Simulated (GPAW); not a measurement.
An input for GPAW 26.7.0 (ZrS2 (P-3m1)):

```python
import json
import numpy as np
from gpaw.mpi import world
from gpaw.response.g0w0 import G0W0

gw = G0W0('full.gpw',
    filename='gw',
    kpts=[0, 4, 23],
    bands=(10, 14),
    ecut=60,
    nbands=75,
    integrate_gamma='WS',
    ppa=True)
gw.calculate()
res = {mode: {k: v for k, v in r.items() if k != 'sigma_eskwn'}
       for mode, r in gw.all_results.items()}

if world.rank == 0:
    with open('result.json', 'w') as f:
        json.dump(res, f, default=lambda x: x.tolist())
```

```sh
mpirun -n 4 gpaw python run.py
```

The stored states that it reads are on a 6×6×4 mesh. The structure is trigonal, space group P-3m1 (No. 164). Conventional cell: a = 3.691 Å, b = 3.691 Å, c = 6.041 Å, α = 90.00°, β = 90.00°, γ = 120.00°. Zr has 6 S at 2.57 Å nearest. S has 3 Zr at 2.57 Å nearest. Farther neighbours and most contacts between anions are not listed.

**Question.** How long will it take on 4 MPI ranks of Arm Neoverse V1, shared host, and how much memory?

It took 93 s; on shared hardware allow 46 s to 3.1 min. Peak host memory was 1.5 GiB.

The screening grows as filled bands × empty bands × pairs of k points, times the square of the screening basis for the matrix.

[Paths, hosts, dates, memory and timing lines, banners, echoed tables and standing remarks are left out of the program output.]

[Logs are printed without paths, hosts, clocks, repeated set-up lines and the standing remarks that a program may print on its own settings, such as how far it seeks lower states.]

[Runs of the session that timed out or met a known fault of the program may be left out.]

[Hosts, paths, dates, database ids (printed as entryN), source tags and the programs' standing remarks are cut or masked in the printed files.]
